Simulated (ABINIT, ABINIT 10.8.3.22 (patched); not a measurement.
**MgS (F-43m): making up for missing bands**

Aim: few bands, with and without a completion of the sum over empty states, for MgS (F-43m).

Program: ABINIT 10.8.3.22 (patched build). Level of theory: LDA and many-body steps on it, plane waves. Results are calculated unless marked as measured.

### 1. The starting structure

The structure is cubic, space group F-43m (No. 216). Conventional cell: a = 5.666 Å, b = 5.666 Å, c = 5.666 Å, α = 90.00°, β = 90.00°, γ = 90.00°. Nearest to Mg lie 4 S at 2.45 Å. S has 4 Mg at 2.45 Å nearest. Farther neighbours and most contacts between anions are not listed.

Coordinates:

```cif
data_structure
_symmetry_space_group_name_H-M 'F-43m'
_symmetry_Int_Tables_number 216
_cell_length_a 5.6662
_cell_length_b 5.6662
_cell_length_c 5.6662
_cell_angle_alpha 90.000
_cell_angle_beta 90.000
_cell_angle_gamma 90.000
_cell_volume 181.92
loop_
_atom_site_label
_atom_site_type_symbol
_atom_site_symmetry_multiplicity
_atom_site_Wyckoff_symbol
_atom_site_fract_x
_atom_site_fract_y
_atom_site_fract_z
_atom_site_occupancy
Mg1 Mg 4 a 0.00000 0.00000 0.00000 1
S1 S 4 c 0.25000 0.25000 0.25000 1
```

The cell and positions are those that the Materials Project relaxed with its own functionals (PBE, PBE+U or r2SCAN), kept fixed. This is not the form that MgS usually takes at ambient conditions.

### 2. Empty states on the mesh, 4×4×4 mesh, 46 bands

This step: ABINIT 10.8.3.22 (patched build); DFT, LDA, plane waves, norm-conserving pseudopotentials.

The sums over transitions need many empty states on a uniform mesh; this step solves for them.

run.abi

```
acell 3*1.0 Angstrom
rprim 
  -0.000000000000 2.833120046800 2.833120046800
  2.833120046800 -0.000000000000 2.833120046800
  2.833120046800 2.833120046800 -0.000000000000
ntypat 2
znucl 12 16
natom 2
typat 1 2
xred 
  0.000000000000 0.000000000000 0.000000000000
  0.750000000000 0.750000000000 0.750000000000
pp_dirpath "pseudos"
pseudos "Mg.upf, S.upf"
ecut 38
ngkpt 4 4 4
nshiftk 1
shiftk 0 0 0
kptopt 1
chksymbreak 0
iscf -2
irdden 1
istwfk *1
nband 46
nbdbuf 4
tolwfr 1e-09
nstep 60
prtvol 0
indata_prefix "in"
outdata_prefix "out"
tmpdata_prefix "tmp"
```

The run is started by

```sh
$ abinit run.abi > log
```

Numbers of over 12 decimals in the logs are rounded to 6 here.

What it wrote:

```text
.Version 10.8.3.22 of ABINIT. v10.8.2 released Aug 2026.

 Symmetries : space group F-4 3 m (#216); Bravais cF (face-center cubic)
[... echo of the input left out ...]
== DATASET  1 ==================================================================
-   mpi_nproc: 1, omp_nthreads: -1 (-1 if OMP is not activated)

--- !DatasetInfo
iteration_state: {dtset: 1, }
dimensions: {natom: 2, nkpt: 8, mband: 46, nsppol: 1, nspinor: 1, nspden: 1, mpw: 3479, }
cutoff_energies: {ecut:  38.0, pawecutdg:  -1.0, }
[...]
0.97936    0.98531    0.98531    1.18207    1.18207    1.18207    1.35895    1.35895
   1.35895    1.40639    1.41816    1.41816    1.55787    1.55787    1.55787    1.60610
   1.60610    1.66536    1.66536    1.66536    1.67731    1.71250
 prteigrs : prtvol=0 or 1, do not print more k-points.

== END DATASET(S) ==============================================================
================================================================================

 -outvars: echo values of variables after computation  --------
            nband          46
             nkpt           8
          spgroup         216
 [... the other variables as echoed above ...]

 Calculation completed.
```

Elapsed: 19 s, on 1 MPI rank of Arm Neoverse V2, shared host; peak memory 0.08 GiB.

Numbers from this step:

* gap: 3.165 eV
* k of the valence top: 0, 0, 0
* k of the conduction bottom: 0, 0, 0
* least direct gap: 3.165 eV
* k points computed: 8
* lowest point of the top converged band, above the valence top: 41.46 eV

On this mesh the gap is 3.165 eV.

The density comes from a self-consistent run that is not shown.

### 3. Screening, 4×4×4 mesh, 42 bands, screening to 122.5 eV

The RPA dielectric matrix is built and inverted for each q.

This step: RPA screening on LDA, plane waves, norm-conserving pseudopotentials.

Changes to run.abi since step 2:

```diff
@@ -20,10 +20,11 @@
 chksymbreak 0
-iscf -2
-irdden 1
 istwfk *1
-nband 46
-nbdbuf 4
-tolwfr 1e-09
-nstep 60
-prtvol 0
+occopt 1
+irdwfk 1
+optdriver 3
+nband 42
+ecuteps 4.5
+inclvkb 2
+awtr 1
+symchi 1
 indata_prefix "in"
```

The run is started by

```sh
$ abinit run.abi > log
```

What it wrote:

```text
.Version 10.8.3.22 of ABINIT. v10.8.2 released Aug 2026.

 Symmetries : space group F-4 3 m (#216); Bravais cF (face-center cubic)
[... echo of the input left out ...]
== DATASET  1 ==================================================================
-   mpi_nproc: 1, omp_nthreads: -1 (-1 if OMP is not activated)

--- !DatasetInfo
iteration_state: {dtset: 1, }
dimensions: {natom: 2, nkpt: 8, mband: 42, nsppol: 1, nspinor: 1, nspden: 1, mpw: 3479, }
cutoff_energies: {ecut:  38.0, pawecutdg:  -1.0, }
electrons: {nelect:   1.60000000E+01, charge:   0.00000000E+00, occopt:   1.00000000E+00, tsmear:   1.00000000E-02, }

 SCREENING: Calculation of the susceptibility and dielectric matrices

 Based on a program developped by R.W. Godby, V. Olevano, G. Onida, and L. Reining.
 Incorporated in ABINIT by V. Olevano, G.-M. Rignanese, and M. Torrent.
.Using double precision arithmetic ; gwpc =  8

[... cell and pseudopotentials left out ...]
--------------------------------------------------------------------------------

 ==== K-mesh for the wavefunctions ====
 Number of points in the irreducible wedge :     8
[... list of points left out ...]
 Together with 24 symmetry operations and time-reversal symmetry
 yields    64 points in the full Brillouin Zone.

 ==== Q-mesh for the screening function ====
 Number of points in the irreducible wedge :     8
[... list of points left out ...]
 Together with 24 symmetry operations and time-reversal symmetry
 yields    64 points in the full Brillouin Zone.

 setmesh: FFT mesh size selected  =    27x   27x   27
          total number of points  =        19683

 vcoul_init : cutoff-mode = AUXILIARY_FUNCTION
 q-points for optical limit:   1
     1)      0.000010    0.000020    0.000030

- screening: taking advantage of time-reversal symmetry
- Maximum band index for partially occupied states nbvw = 8
- Remaining bands to be divided among processors   nbcw = 34
- Number of bands treated by each node ~34

 Number of electrons calculated from density =   16.0000; Expected =   16.0000
 average of density, n =  0.052131
 r_s =    1.6606
 omega_plasma =   22.0244 [eV]

 calculating chi0 at frequencies [eV] :
  1    0.000000E+00    0.000000E+00
  2    0.000000E+00    2.202444E+01

--------------------------------------------------------------------------------
  q-point number  1        q = ( 0.000000, 0.000000, 0.000000) [r.l.u.]
--------------------------------------------------------------------------------
[... chi0 elements left out ...]
 For q-point:  0.000010 0.000020 0.000030
  dielectric constant =   4.3681
  dielectric constant without local fields =   5.1463

  Average fulfillment of the sum rule on Im[epsilon] for q-point    1 :     40.27  [%]
[... wings left out ...]
  q-point number  2        q = ( 0.250000, 0.000000, 0.000000) [r.l.u.]
--------------------------------------------------------------------------------
[... chi0 elements left out ...]
  Average fulfillment of the sum rule on Im[epsilon] for q-point    2 :     51.38  [%]

 [... 6 further q-points ...]
```

The job ended after 13 s (1 MPI rank; peak memory 0.19 GiB).

This step gave:

| Quantity | Value |
| --- | --- |
| ε∞ with local fields, on this mesh, along the program's q direction | 4.368 |
| the same without local fields | 5.146 |
| plasma frequency | 22.02 eV |
| plane waves in the screening matrix | 137 |

Local fields lower ε∞ by 15 %. On a Γ-centred mesh this coarse the value itself is usually too large, while a short band sum pulls it down.

### 4. 42 bands

The self-energy is evaluated for the states that the input lists, and the levels follow from it, in one-shot runs by the linearised quasiparticle equation.

This step: G0W0 on LDA, plane waves, norm-conserving pseudopotentials.

Changes to run.abi since step 3:

```diff
@@ -23,8 +23,15 @@
 irdwfk 1
-optdriver 3
+optdriver 4
 nband 42
+gwcalctyp 0
+ecutsigx 38
+symsigma 1
+nkptgw 1
+kptgw 
+  0.0000000000 0.0000000000 0.0000000000
+bdgw 
+  6 12
 ecuteps 4.5
-inclvkb 2
-awtr 1
-symchi 1
+irdscr 1
+ppmodel 1
 indata_prefix "in"
```

The run is started by

```sh
$ abinit run.abi > log
```

What it wrote:

```text
.Version 10.8.3.22 of ABINIT. v10.8.2 released Aug 2026.

 Symmetries : space group F-4 3 m (#216); Bravais cF (face-center cubic)
[... echo of the input left out ...]
== DATASET  1 ==================================================================
-   mpi_nproc: 1, omp_nthreads: -1 (-1 if OMP is not activated)

--- !DatasetInfo
iteration_state: {dtset: 1, }
dimensions: {natom: 2, nkpt: 8, mband: 42, nsppol: 1, nspinor: 1, nspden: 1, mpw: 3479, }
cutoff_energies: {ecut:  38.0, pawecutdg:  -1.0, }
electrons: {nelect:   1.60000000E+01, charge:   0.00000000E+00, occopt:   1.00000000E+00, tsmear:   1.00000000E-02, }

 SIGMA: Calculation of the GW corrections

 Based on a program developped by R.W. Godby, V. Olevano, G. Onida, and L. Reining.
 Incorporated in ABINIT by V. Olevano, G.-M. Rignanese, and M. Torrent.
.Using double precision arithmetic ; gwpc =  8

[... cell and pseudopotentials left out ...]
--------------------------------------------------------------------------------

 ==== K-mesh for the wavefunctions ====
 Number of points in the irreducible wedge :     8
[... list of points left out ...]
 Together with 24 symmetry operations and time-reversal symmetry
 yields    64 points in the full Brillouin Zone.

 ==== Q-mesh for screening function ====
 Number of points in the irreducible wedge :     8
[... list of points left out ...]
 Together with 24 symmetry operations and time-reversal symmetry
 yields    64 points in the full Brillouin Zone.

 vcoul_init : cutoff-mode = AUXILIARY_FUNCTION
 q-points for optical limit:   1
     1)      0.000010    0.000020    0.000030
 setmesh: FFT mesh size selected  =    45x   45x   45
          total number of points  =        91125

 Number of electrons calculated from density =   16.0000; Expected =   16.0000
 average of density, n =  0.052131
 r_s =    1.6606
 omega_plasma =   22.0244 [eV]

 === KS Band Gaps ===
  >>>> For spin  1
   Minimum direct gap =   3.1654 [eV], located at k-point      :   0.0000  0.0000  0.0000
   Fundamental gap    =   3.1654 [eV], Top of valence bands at :   0.0000  0.0000  0.0000
                                       Bottom of conduction at :   0.0000  0.0000  0.0000
 SIGMA fundamental parameters:
 PLASMON POLE MODEL  1
 number of plane-waves for SigmaX                 3479
 number of plane-waves for SigmaC and W            137
 number of plane-waves for wavefunctions          3479
 number of bands                                    42
 number of independent spin polarizations            1
 number of spinorial components                      1
 number of k-points in IBZ                           8
 number of q-points in IBZ                           8
 number of symmetry operations                      24
 number of k-points in BZ                           64
 number of q-points in BZ                           64
 number of frequencies for dSigma/dE                 9
 frequency step for dSigma/dE [eV]                0.25
 number of omega for Sigma on real axis              0
 max omega for Sigma on real axis  [eV]           0.00
 zcut for avoiding poles [eV]                     0.10

 EPSILON^-1 parameters (SCR file):
 dimension of the eps^-1 matrix on file            137
 dimension of the eps^-1 matrix used               137
 number of plane-waves for wavefunctions          3479
 number of bands                                    42
 number of q-points in IBZ                           8
 number of frequencies                               2
 number of real frequencies                          1
 number of imag frequencies                          1

 matrix elements of self-energy operator (all in [eV])

 Perturbative Calculation

--- !SelfEnergy_ee
iteration_state: {dtset: 1, }
kpoint     : [   0.000,    0.000,    0.000, ]
spin       : 1
KS_gap     :    3.165
QP_gap     :    4.932
Delta_QP_KS:    1.767
data: !SigmaeeData |
     Band     E0 <VxcDFT>   SigX SigC(E0)      Z dSigC/dE  Sig(E)    E-E0       E
        6   1.305 -12.870 -16.221   2.211   0.779  -0.283 -13.759  -0.889   0.416
        7   1.305 -12.870 -16.221   2.211   0.779  -0.283 -13.759  -0.889   0.416
        8   1.305 -12.870 -16.221   2.211   0.779  -0.283 -13.759  -0.889   0.416
        9   4.470  -9.360  -5.069  -3.216   0.817  -0.224  -8.481   0.878   5.348
       10   9.041 -10.175  -4.841  -3.623   0.809  -0.236  -8.791   1.383  10.425
       11   9.041 -10.175  -4.841  -3.623   0.809  -0.236  -8.791   1.383  10.425
       12   9.041 -10.175  -4.841  -3.623   0.809  -0.236  -8.791   1.383  10.425

== END DATASET(S) ==============================================================
================================================================================

 -outvars: echo values of variables after computation  --------
           etotal      0.0000000000E+00
            nband          42
             nkpt           8
          spgroup         216
 [... the other variables as echoed above ...]

 Calculation completed.
```

Wall time 3.9 s (1 MPI rank); peak memory 0.22 GiB.

Numbers from this step:

```yaml
g0w0_gap_on_the_points_computed: 4.932 eV
starting_gap_on_the_mesh: 3.165 eV
k_of_the_valence_top: 0, 0, 0
k_of_the_conduction_bottom: 0, 0, 0
z_at_the_valence_top: 0.779
z_at_the_conduction_bottom: 0.817
least_direct_g0w0_gap_on_the_computed_points: 4.932 eV
```

The gap on the mesh goes from 3.17 eV to 4.93 eV, a correction of +1.77 eV.

### 5. Screening, 4×4×4 mesh, 16 bands, screening to 122.5 eV

This step: RPA screening on LDA, plane waves, norm-conserving pseudopotentials.

Changes to run.abi since step 4:

```diff
@@ -23,15 +23,8 @@
 irdwfk 1
-optdriver 4
-nband 42
-gwcalctyp 0
-ecutsigx 38
-symsigma 1
-nkptgw 1
-kptgw 
-  0.0000000000 0.0000000000 0.0000000000
-bdgw 
-  6 12
+optdriver 3
+nband 16
 ecuteps 4.5
-irdscr 1
-ppmodel 1
+inclvkb 2
+awtr 1
+symchi 1
 indata_prefix "in"
```

The run is started by

```sh
$ abinit run.abi > log
```

What it wrote:

```text
.Version 10.8.3.22 of ABINIT. v10.8.2 released Aug 2026.

 Symmetries : space group F-4 3 m (#216); Bravais cF (face-center cubic)
[... echo of the input left out ...]
== DATASET  1 ==================================================================
-   mpi_nproc: 1, omp_nthreads: -1 (-1 if OMP is not activated)

--- !DatasetInfo
iteration_state: {dtset: 1, }
dimensions: {natom: 2, nkpt: 8, mband: 16, nsppol: 1, nspinor: 1, nspden: 1, mpw: 3479, }
cutoff_energies: {ecut:  38.0, pawecutdg:  -1.0, }
electrons: {nelect:   1.60000000E+01, charge:   0.00000000E+00, occopt:   1.00000000E+00, tsmear:   1.00000000E-02, }

 SCREENING: Calculation of the susceptibility and dielectric matrices

 Based on a program developped by R.W. Godby, V. Olevano, G. Onida, and L. Reining.
 Incorporated in ABINIT by V. Olevano, G.-M. Rignanese, and M. Torrent.
.Using double precision arithmetic ; gwpc =  8

[... cell and pseudopotentials left out ...]
--------------------------------------------------------------------------------

 ==== K-mesh for the wavefunctions ====
 Number of points in the irreducible wedge :     8
[... list of points left out ...]
 Together with 24 symmetry operations and time-reversal symmetry
 yields    64 points in the full Brillouin Zone.

 ==== Q-mesh for the screening function ====
 Number of points in the irreducible wedge :     8
[... list of points left out ...]
 Together with 24 symmetry operations and time-reversal symmetry
 yields    64 points in the full Brillouin Zone.

 setmesh: FFT mesh size selected  =    27x   27x   27
          total number of points  =        19683

 vcoul_init : cutoff-mode = AUXILIARY_FUNCTION
 q-points for optical limit:   1
     1)      0.000010    0.000020    0.000030

- screening: taking advantage of time-reversal symmetry
- Maximum band index for partially occupied states nbvw = 8
- Remaining bands to be divided among processors   nbcw = 8
- Number of bands treated by each node ~8

 Number of electrons calculated from density =   16.0000; Expected =   16.0000
 average of density, n =  0.052131
 r_s =    1.6606
 omega_plasma =   22.0244 [eV]

 calculating chi0 at frequencies [eV] :
  1    0.000000E+00    0.000000E+00
  2    0.000000E+00    2.202444E+01

--------------------------------------------------------------------------------
  q-point number  1        q = ( 0.000000, 0.000000, 0.000000) [r.l.u.]
--------------------------------------------------------------------------------
[... chi0 elements left out ...]
 For q-point:  0.000010 0.000020 0.000030
  dielectric constant =   4.3243
  dielectric constant without local fields =   5.1049

  Average fulfillment of the sum rule on Im[epsilon] for q-point    1 :     12.62  [%]
[... wings left out ...]
  q-point number  2        q = ( 0.250000, 0.000000, 0.000000) [r.l.u.]
--------------------------------------------------------------------------------
[... chi0 elements left out ...]
  Average fulfillment of the sum rule on Im[epsilon] for q-point    2 :     34.61  [%]

 [... 6 further q-points ...]
```

Wall time 4.4 s (1 MPI rank); peak memory 0.16 GiB.

This step gave:

* ε∞ with local fields, on this mesh, along the program's q direction: 4.324
* the same without local fields: 5.105
* plasma frequency: 22.02 eV
* plane waves in the screening matrix: 137

(Continued in part 2 of 2.)

[Paths, hosts, dates, memory and timing lines, banners, echoed tables and standing remarks are left out of the program output.]

[Logs are printed without paths, hosts, clocks, repeated set-up lines and the standing remarks that a program may print on its own settings, such as how far it seeks lower states.]

[Runs of the session that timed out or met a known fault of the program may be left out.]

[Hosts, paths, dates, database ids (printed as entryN), source tags and the programs' standing remarks are cut or masked in the printed files.]

[G0W0 gaps are taken among the corrected bands and points alone; a level outside them can change the order at an edge.]

[Where the unnamed code stands beside ABINIT at settings called matched, ABINIT's density can come from a denser mesh and the files from another edition; pairs whose starting gaps differed by over 0.03 eV were left out, so agreement reads better than it is.]
